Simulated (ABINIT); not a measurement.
**TlBr (Pm-3m): a self-consistent loop beyond G0W0, cycle by cycle**

Aim: iterate the self-energy on TlBr (Pm-3m) and follow the gap from cycle to cycle.

Program: ABINIT 10.8.3. Level of theory: PBE and many-body steps on it, plane waves. Results are calculated unless marked as measured.

## (1) The structure

Symmetry: Pm-3m, No. 221, cubic system. Conventional cell: a = 3.980 Å, b = 3.980 Å, c = 3.980 Å, α = 90.00°, β = 90.00°, γ = 90.00°. Nearest to Tl lie 8 Br at 3.45 Å. Br has 8 Tl at 3.45 Å nearest. Farther neighbours and most contacts between anions are not listed.

The cell and positions come from the Crystallography Open Database and are kept as given unless a step says otherwise. Spin-orbit coupling is left out unless a step names it.

## (2) Empty states on the mesh, 2×2×2 mesh, 55 bands

This step: ABINIT 10.8.3; DFT, PBE, plane waves, norm-conserving pseudopotentials.

The sums over transitions need many empty states on a uniform mesh; this step solves for them.

Input file run.abi:

```
acell 3*1.0 Angstrom
rprim 
  3.980000000000 0.000000000000 0.000000000000
  0.000000000000 3.980000000000 0.000000000000
  0.000000000000 0.000000000000 3.980000000000
ntypat 2
znucl 81 35
natom 2
typat 1 2
xred 
  0.000000000000 0.000000000000 0.000000000000
  0.500000000000 0.500000000000 0.500000000000
pp_dirpath "pseudos"
pseudos "Tl.upf, Br.upf"
ecut 27
ngkpt 2 2 2
nshiftk 1
shiftk 0 0 0
kptopt 1
chksymbreak 0
iscf -2
irdden 1
istwfk *1
nband 55
nbdbuf 4
tolwfr 1e-09
nstep 60
prtvol 0
indata_prefix "in"
outdata_prefix "out"
tmpdata_prefix "tmp"
```

Command:

```sh
OMP_NUM_THREADS=1 mpirun -n 4 abinit run.abi > log
```

Numbers of over 12 decimals in the logs are rounded to 6 here.

What it wrote:

```text
.Version 10.8.3 of ABINIT. v10.8.2 released Aug 2026.

 Symmetries : space group Pm -3 m (#221); Bravais cP (primitive cubic)
[... echo of the input left out ...]
== DATASET  1 ==================================================================
-   mpi_nproc: 4, omp_nthreads: 1 (-1 if OMP is not activated)

--- !DatasetInfo
iteration_state: {dtset: 1, }
dimensions: {natom: 2, nkpt: 4, mband: 55, nsppol: 1, nspinor: 1, nspden: 1, mpw: 2897, }
cutoff_energies: {ecut:  27.0, pawecutdg:  -1.0, }
[...]
1.15468    1.15468    1.20155    1.20155    1.20155    1.35438    1.37017    1.37017
   1.37017    1.38484    1.38484    1.38484    1.46491    1.46491    1.46491    1.57015
   1.57015    1.57015    1.57638    1.61121    1.61124    1.63351    1.63351
 prteigrs : prtvol=0 or 1, do not print more k-points.

== END DATASET(S) ==============================================================
================================================================================

 -outvars: echo values of variables after computation  --------
            nband          55
             nkpt           4
          spgroup         221
 [... the other variables as echoed above ...]

 Calculation completed.
```

Wall time 6.2 s (4 MPI ranks of Arm Neoverse V1, shared host); peak memory 0.25 GiB; 25 s of CPU time.

This step gave:

- gap: 1.863 eV
- k of the valence top: 0.5, 0, 0
- k of the conduction bottom: 0.5, 0, 0
- least direct gap: 1.863 eV
- k points computed: 4
- lowest point of the top converged band, above the valence top: 37.98 eV

On this mesh the gap is 1.863 eV.

The density comes from a self-consistent run that is not shown.

## (3) Screening, 2×2×2 mesh, 51 bands, screening to 106.1 eV

The RPA dielectric matrix is built and inverted for each q.

This step: RPA screening on PBE, plane waves, norm-conserving pseudopotentials.

run.abi, as its differences from that of step 2:

```diff
@@ -20,10 +20,11 @@
 chksymbreak 0
-iscf -2
-irdden 1
 istwfk *1
-nband 55
-nbdbuf 4
-tolwfr 1e-09
-nstep 60
-prtvol 0
+occopt 1
+irdwfk 1
+optdriver 3
+nband 51
+ecuteps 3.9
+inclvkb 2
+awtr 1
+symchi 1
 indata_prefix "in"
```

What it wrote:

```text
.Version 10.8.3 of ABINIT. v10.8.2 released Aug 2026.

 Symmetries : space group Pm -3 m (#221); Bravais cP (primitive cubic)
[... echo of the input left out ...]
== DATASET  1 ==================================================================
-   mpi_nproc: 4, omp_nthreads: 1 (-1 if OMP is not activated)

--- !DatasetInfo
iteration_state: {dtset: 1, }
dimensions: {natom: 2, nkpt: 4, mband: 51, nsppol: 1, nspinor: 1, nspden: 1, mpw: 2897, }
cutoff_energies: {ecut:  27.0, pawecutdg:  -1.0, }
electrons: {nelect:   2.00000000E+01, charge:   0.00000000E+00, occopt:   1.00000000E+00, tsmear:   1.00000000E-02, }

 SCREENING: Calculation of the susceptibility and dielectric matrices

 Based on a program developped by R.W. Godby, V. Olevano, G. Onida, and L. Reining.
 Incorporated in ABINIT by V. Olevano, G.-M. Rignanese, and M. Torrent.
.Using double precision arithmetic ; gwpc =  8

[... cell and pseudopotentials left out ...]
--------------------------------------------------------------------------------

 ==== K-mesh for the wavefunctions ====
 Number of points in the irreducible wedge :     4
[... list of points left out ...]
 Together with 48 symmetry operations and time-reversal symmetry
 yields     8 points in the full Brillouin Zone.

 ==== Q-mesh for the screening function ====
 Number of points in the irreducible wedge :     4
[... list of points left out ...]
 Together with 48 symmetry operations and time-reversal symmetry
 yields     8 points in the full Brillouin Zone.

 setmesh: FFT mesh size selected  =    25x   25x   25
          total number of points  =        15625

 vcoul_init : cutoff-mode = AUXILIARY_FUNCTION
 q-points for optical limit:   1
     1)      0.000010    0.000020    0.000030

- screening: taking advantage of time-reversal symmetry
- Maximum band index for partially occupied states nbvw = 10
- Remaining bands to be divided among processors   nbcw = 41
- Number of bands treated by each node ~10

 Number of electrons calculated from density =   20.0000; Expected =   20.0000
 average of density, n =  0.047009
 r_s =    1.7189
 omega_plasma =   20.9145 [eV]

 calculating chi0 at frequencies [eV] :
  1    0.000000E+00    0.000000E+00
  2    0.000000E+00    2.091451E+01

--------------------------------------------------------------------------------
  q-point number  1        q = ( 0.000000, 0.000000, 0.000000) [r.l.u.]
--------------------------------------------------------------------------------
[... chi0 elements left out ...]
 For q-point:  0.000010 0.000020 0.000030
  dielectric constant =  15.9701
  dielectric constant without local fields =  18.1575

  Average fulfillment of the sum rule on Im[epsilon] for q-point    1 :     61.37  [%]
[... wings left out ...]
  q-point number  2        q = ( 0.500000, 0.000000, 0.000000) [r.l.u.]
--------------------------------------------------------------------------------
[... chi0 elements left out ...]
  Average fulfillment of the sum rule on Im[epsilon] for q-point    2 :     79.96  [%]

 [... 2 further q-points ...]
```

It took 3.2 s on 4 MPI ranks; peak memory 0.38 GiB; 13 s of CPU time.

Numbers from this step:

```yaml
eps_infinity_with_local_fields_on_this_mesh_along_the_program_s_q_direction: 15.97
the_same_without_local_fields: 18.16
plasma_frequency: 20.91 eV
plane_waves_in_the_screening_matrix: 171
```

Local fields lower ε∞ by 12 %. On a Γ-centred mesh this coarse the value itself is usually too large, while a short band sum pulls it down.

## (4) G0W0

The self-energy is evaluated for the states that the input lists, and the levels follow from it, in one-shot runs by the linearised quasiparticle equation.

This step: G0W0 on PBE, plane waves, norm-conserving pseudopotentials.

run.abi, as its differences from that of step 3:

```diff
@@ -23,8 +23,17 @@
 irdwfk 1
-optdriver 3
+optdriver 4
 nband 51
+gwcalctyp 0
+ecutsigx 27
+symsigma 1
+nkptgw 2
+kptgw 
+  0.5000000000 0.0000000000 0.0000000000
+  0.0000000000 0.0000000000 0.0000000000
+bdgw 
+  8 13
+  8 12
 ecuteps 3.9
-inclvkb 2
-awtr 1
-symchi 1
+irdscr 1
+ppmodel 1
 indata_prefix "in"
```

What it wrote:

```text
.Version 10.8.3 of ABINIT. v10.8.2 released Aug 2026.

 Symmetries : space group Pm -3 m (#221); Bravais cP (primitive cubic)
[... echo of the input left out ...]
== DATASET  1 ==================================================================
-   mpi_nproc: 4, omp_nthreads: 1 (-1 if OMP is not activated)

--- !DatasetInfo
iteration_state: {dtset: 1, }
dimensions: {natom: 2, nkpt: 4, mband: 51, nsppol: 1, nspinor: 1, nspden: 1, mpw: 2897, }
cutoff_energies: {ecut:  27.0, pawecutdg:  -1.0, }
electrons: {nelect:   2.00000000E+01, charge:   0.00000000E+00, occopt:   1.00000000E+00, tsmear:   1.00000000E-02, }

 SIGMA: Calculation of the GW corrections

 Based on a program developped by R.W. Godby, V. Olevano, G. Onida, and L. Reining.
 Incorporated in ABINIT by V. Olevano, G.-M. Rignanese, and M. Torrent.
.Using double precision arithmetic ; gwpc =  8

[... cell and pseudopotentials left out ...]
--------------------------------------------------------------------------------

 ==== K-mesh for the wavefunctions ====
 Number of points in the irreducible wedge :     4
[... list of points left out ...]
 Together with 48 symmetry operations and time-reversal symmetry
 yields     8 points in the full Brillouin Zone.

 ==== Q-mesh for screening function ====
 Number of points in the irreducible wedge :     4
[... list of points left out ...]
 Together with 48 symmetry operations and time-reversal symmetry
 yields     8 points in the full Brillouin Zone.

 vcoul_init : cutoff-mode = AUXILIARY_FUNCTION
 q-points for optical limit:   1
     1)      0.000010    0.000020    0.000030
 setmesh: FFT mesh size selected  =    36x   36x   36
          total number of points  =        46656

 Number of electrons calculated from density =   20.0000; Expected =   20.0000
 average of density, n =  0.047009
 r_s =    1.7189
 omega_plasma =   20.9145 [eV]

 === KS Band Gaps ===
  >>>> For spin  1
   Minimum direct gap =   1.8632 [eV], located at k-point      :   0.5000  0.0000  0.0000
   Fundamental gap    =   1.8632 [eV], Top of valence bands at :   0.5000  0.0000  0.0000
                                       Bottom of conduction at :   0.5000  0.0000  0.0000
 SIGMA fundamental parameters:
 PLASMON POLE MODEL  1
 number of plane-waves for SigmaX                 2897
 number of plane-waves for SigmaC and W            171
 number of plane-waves for wavefunctions          2897
 number of bands                                    51
 number of independent spin polarizations            1
 number of spinorial components                      1
 number of k-points in IBZ                           4
 number of q-points in IBZ                           4
 number of symmetry operations                      48
 number of k-points in BZ                            8
 number of q-points in BZ                            8
 number of frequencies for dSigma/dE                 9
 frequency step for dSigma/dE [eV]                0.25
 number of omega for Sigma on real axis              0
 max omega for Sigma on real axis  [eV]           0.00
 zcut for avoiding poles [eV]                     0.10

 EPSILON^-1 parameters (SCR file):
 dimension of the eps^-1 matrix on file            171
 dimension of the eps^-1 matrix used               171
 number of plane-waves for wavefunctions          2897
 number of bands                                    51
 number of q-points in IBZ                           4
 number of frequencies                               2
 number of real frequencies                          1
 number of imag frequencies                          1

 matrix elements of self-energy operator (all in [eV])

 Perturbative Calculation

--- !SelfEnergy_ee
iteration_state: {dtset: 1, }
kpoint     : [   0.500,    0.000,    0.000, ]
spin       : 1
KS_gap     :    1.863
QP_gap     :    2.329
Delta_QP_KS:    0.466
data: !SigmaeeData |
     Band     E0 <VxcDFT>   SigX SigC(E0)      Z dSigC/dE  Sig(E)    E-E0       E
        8   1.391 -13.101 -16.613   3.284   0.781  -0.281 -13.278  -0.177   1.214
        9   1.391 -13.101 -16.613   3.284   0.781  -0.281 -13.278  -0.177   1.214
       10   2.190 -13.375 -15.870   2.208   0.793  -0.262 -13.602  -0.227   1.964
       11   4.053  -8.537  -5.207  -3.036   0.815  -0.227  -8.297   0.239   4.293
       12   7.964  -9.384  -5.600  -3.212   0.812  -0.232  -8.920   0.464   8.427
       13   7.964  -9.384  -5.600  -3.212   0.812  -0.232  -8.920   0.464   8.427

--- !SelfEnergy_ee
iteration_state: {dtset: 1, }
kpoint     : [   0.000,    0.000,    0.000, ]
spin       : 1
KS_gap     :    8.318
QP_gap     :    9.145
Delta_QP_KS:    0.827
data: !SigmaeeData |
     Band     E0 <VxcDFT>   SigX SigC(E0)      Z dSigC/dE  Sig(E)    E-E0       E
        8   0.893 -12.426 -16.077   3.279   0.779  -0.283 -12.717  -0.291   0.602
        9   0.893 -12.426 -16.077   3.279   0.779  -0.283 -12.717  -0.291   0.602
       10   0.893 -12.426 -16.077   3.279   0.779  -0.283 -12.717  -0.291   0.602
       11   9.211  -7.982  -3.334  -3.988   0.812  -0.231  -7.445   0.536   9.747
       12   9.211  -7.982  -3.334  -3.988   0.812  -0.231  -7.445   0.536   9.747

== END DATASET(S) ==============================================================
================================================================================

 -outvars: echo values of variables after computation  --------
           etotal      0.0000000000E+00
            nband          51
             nkpt           4
          spgroup         221
 [... the other variables as echoed above ...]

 Calculation completed.
```

Elapsed: 3.6 s, on 4 MPI ranks; peak memory 0.41 GiB; 14 s of CPU time.

This step gave:

- G0W0 gap on the points computed: 2.329 eV
- starting gap on the mesh: 1.863 eV
- k of the valence top: 0.5, 0, 0
- k of the conduction bottom: 0.5, 0, 0
- Z at the valence top: 0.793
- Z at the conduction bottom: 0.815
- least direct G0W0 gap on the computed points: 2.329 eV

The gap on the mesh goes from 1.86 eV to 2.33 eV, a correction of +0.47 eV.

## (5) evGW0, cycle 1

This step: evGW0 on PBE, plane waves, norm-conserving pseudopotentials.

run.abi, as its differences from that of step 4:

```diff
@@ -25,12 +25,16 @@
 nband 51
-gwcalctyp 0
+gwcalctyp 10
 ecutsigx 27
 symsigma 1
-nkptgw 2
+nkptgw 4
 kptgw 
+  0.0000000000 0.0000000000 0.0000000000
   0.5000000000 0.0000000000 0.0000000000
-  0.0000000000 0.0000000000 0.0000000000
+  0.5000000000 0.5000000000 0.0000000000
+  0.5000000000 0.5000000000 0.5000000000
 bdgw 
-  8 13
-  8 12
+  1 22
+  1 22
+  1 22
+  1 22
 ecuteps 3.9
```

What it wrote:

```text
.Version 10.8.3 of ABINIT. v10.8.2 released Aug 2026.

 Symmetries : space group Pm -3 m (#221); Bravais cP (primitive cubic)
[... echo of the input left out ...]
== DATASET  1 ==================================================================
-   mpi_nproc: 4, omp_nthreads: 1 (-1 if OMP is not activated)

--- !DatasetInfo
iteration_state: {dtset: 1, }
dimensions: {natom: 2, nkpt: 4, mband: 51, nsppol: 1, nspinor: 1, nspden: 1, mpw: 2897, }
cutoff_energies: {ecut:  27.0, pawecutdg:  -1.0, }
electrons: {nelect:   2.00000000E+01, charge:   0.00000000E+00, occopt:   1.00000000E+00, tsmear:   1.00000000E-02, }

 SIGMA: Calculation of the GW corrections

 Based on a program developped by R.W. Godby, V. Olevano, G. Onida, and L. Reining.
 Incorporated in ABINIT by V. Olevano, G.-M. Rignanese, and M. Torrent.
.Using double precision arithmetic ; gwpc =  8

[... cell and pseudopotentials left out ...]
--------------------------------------------------------------------------------

 ==== K-mesh for the wavefunctions ====
 Number of points in the irreducible wedge :     4
[... list of points left out ...]
 Together with 48 symmetry operations and time-reversal symmetry
 yields     8 points in the full Brillouin Zone.

 ==== Q-mesh for screening function ====
 Number of points in the irreducible wedge :     4
[... list of points left out ...]
 Together with 48 symmetry operations and time-reversal symmetry
 yields     8 points in the full Brillouin Zone.

 vcoul_init : cutoff-mode = AUXILIARY_FUNCTION
 q-points for optical limit:   1
     1)      0.000010    0.000020    0.000030
 setmesh: FFT mesh size selected  =    36x   36x   36
          total number of points  =        46656

 Number of electrons calculated from density =   20.0000; Expected =   20.0000
[...]
kpoint     : [   0.500,    0.500,    0.000, ]
spin       : 1
KS_gap     :    5.589
QP_gap     :    6.265
Delta_QP_KS:    0.676
data: !SigmaeeData |
     Band     E_DFT   <VxcDFT>   E(N-1)  <Hhartree>   SigX  SigC[E(N-1)]    Z     dSigC/dE  Sig[E(N)]  DeltaE  E(N)_pert E(N)_diago
[...]
--- !SelfEnergy_ee
iteration_state: {dtset: 1, }
kpoint     : [   0.500,    0.500,    0.500, ]
spin       : 1
KS_gap     :    4.064
QP_gap     :    4.503
Delta_QP_KS:    0.439
data: !SigmaeeData |
     Band     E_DFT   <VxcDFT>   E(N-1)  <Hhartree>   SigX  SigC[E(N-1)]    Z     dSigC/dE  Sig[E(N)]  DeltaE  E(N)_pert E(N)_diago
[...]
21    19.505   -11.302    19.505    30.807    -5.178    -4.734     0.709    -0.411   -10.317     0.985    20.490    20.894
       22    19.505   -11.302    19.505    30.807    -5.178    -4.734     0.709    -0.411   -10.317     0.985    20.490    20.894

 New Fermi energy :        1.148647E-01 Ha ,    3.125628E+00 eV
 New Exchange energy :    -7.232705E+00 Ha ,   -1.968119E+02 eV

 === QP Band Gaps ===
  >>>> For spin  1
   Minimum direct gap =   2.4425 [eV], located at k-point      :   0.5000  0.0000  0.0000
   Fundamental gap    =   2.4425 [eV], Top of valence bands at :   0.5000  0.0000  0.0000
                                       Bottom of conduction at :   0.5000  0.0000  0.0000

 writing QP data on file : out_QPS

 Convergence of QP corrections
 >>>>> For spin  1 <<<<<
.  kptgw no:  1; Maximum DeltaE = (   1.925  -0.008) for band index:  4
.  kptgw no:  2; Maximum DeltaE = (   1.931  -0.000) for band index:  6
.  kptgw no:  3; Maximum DeltaE = (   1.971   0.000) for band index:  6
.  kptgw no:  4; Maximum DeltaE = (   1.977  -0.000) for band index:  5

== END DATASET(S) ==============================================================
================================================================================

 -outvars: echo values of variables after computation  --------
           etotal      0.0000000000E+00
            nband          51
             nkpt           4
          spgroup         221
 [... the other variables as echoed above ...]

 Calculation completed.
```

Run time: 12 s. Hardware: 4 MPI ranks; peak memory 0.7 GiB.

Numbers from this step:

* quasiparticle gap on the mesh: 2.443 eV
* gap of the density functional on the mesh: 1.863 eV
* k of the valence top: 0.5, 0, 0
* k of the conduction bottom: 0.5, 0, 0
* Z at the valence top: 0.793
* Z at the conduction bottom: 0.815
* least direct quasiparticle gap on the computed points: 2.443 eV

Against G0W0 in ABINIT (2×2×2 mesh, 51 bands, screening to 106.1 eV, Godby-Needs plasmon pole), the gap moves by +0.114 eV. This first cycle still uses the starting levels; it takes the full correction, at all points of the mesh, and its linearised value is 2.329 eV.

## (6) evGW0, cycle 2

The corrected levels of the last cycle go back in.

run.abi, as its differences from that of step 5:

```diff
@@ -42,2 +42,3 @@
 ppmodel 1
+irdqps 1
 indata_prefix "in"
```

What it wrote:

```text
.Version 10.8.3 of ABINIT. v10.8.2 released Aug 2026.

 Symmetries : space group Pm -3 m (#221); Bravais cP (primitive cubic)
[... echo of the input left out ...]
== DATASET  1 ==================================================================
-   mpi_nproc: 4, omp_nthreads: 1 (-1 if OMP is not activated)

--- !DatasetInfo
iteration_state: {dtset: 1, }
dimensions: {natom: 2, nkpt: 4, mband: 51, nsppol: 1, nspinor: 1, nspden: 1, mpw: 2897, }
cutoff_energies: {ecut:  27.0, pawecutdg:  -1.0, }
[...]
.  kptgw no:  2; Maximum DeltaE = (   0.300   0.024) for band index: 21
.  kptgw no:  3; Maximum DeltaE = (  -0.504  -0.004) for band index:  1
.  kptgw no:  4; Maximum DeltaE = (  -0.168  -0.015) for band index: 18

== END DATASET(S) ==============================================================
================================================================================

 -outvars: echo values of variables after computation  --------
           etotal      0.0000000000E+00
            nband          51
             nkpt           4
          spgroup         221
 [... the other variables as echoed above ...]

 Calculation completed.
```

Wall time 12 s (4 MPI ranks); peak memory 0.7 GiB; 48 s of CPU time.

Numbers from this step:

- quasiparticle gap on the mesh: 2.405 eV
- gap of the density functional on the mesh: 1.863 eV
- k of the valence top: 0.5, 0, 0
- k of the conduction bottom: 0.5, 0, 0
- least direct quasiparticle gap on the computed points: 2.405 eV

Against the cycle before, the gap moves by −0.038 eV.

[end of part 1 of 3]

[Paths, hosts, dates, memory and timing lines, banners, echoed tables and standing remarks are left out of the program output.]

[Logs are printed without paths, hosts, clocks, repeated set-up lines and the standing remarks that a program may print on its own settings, such as how far it seeks lower states.]

[Runs of the session that timed out or met a known fault of the program may be left out.]

[Hosts, paths, dates, database ids (printed as entryN), source tags and the programs' standing remarks are cut or masked in the printed files.]

[G0W0 gaps are taken among the corrected bands and points alone; a level outside them can change the order at an edge.]

[Where the unnamed code stands beside ABINIT at settings called matched, ABINIT's density can come from a denser mesh and the files from another edition; pairs whose starting gaps differed by over 0.03 eV were left out, so agreement reads better than it is.]
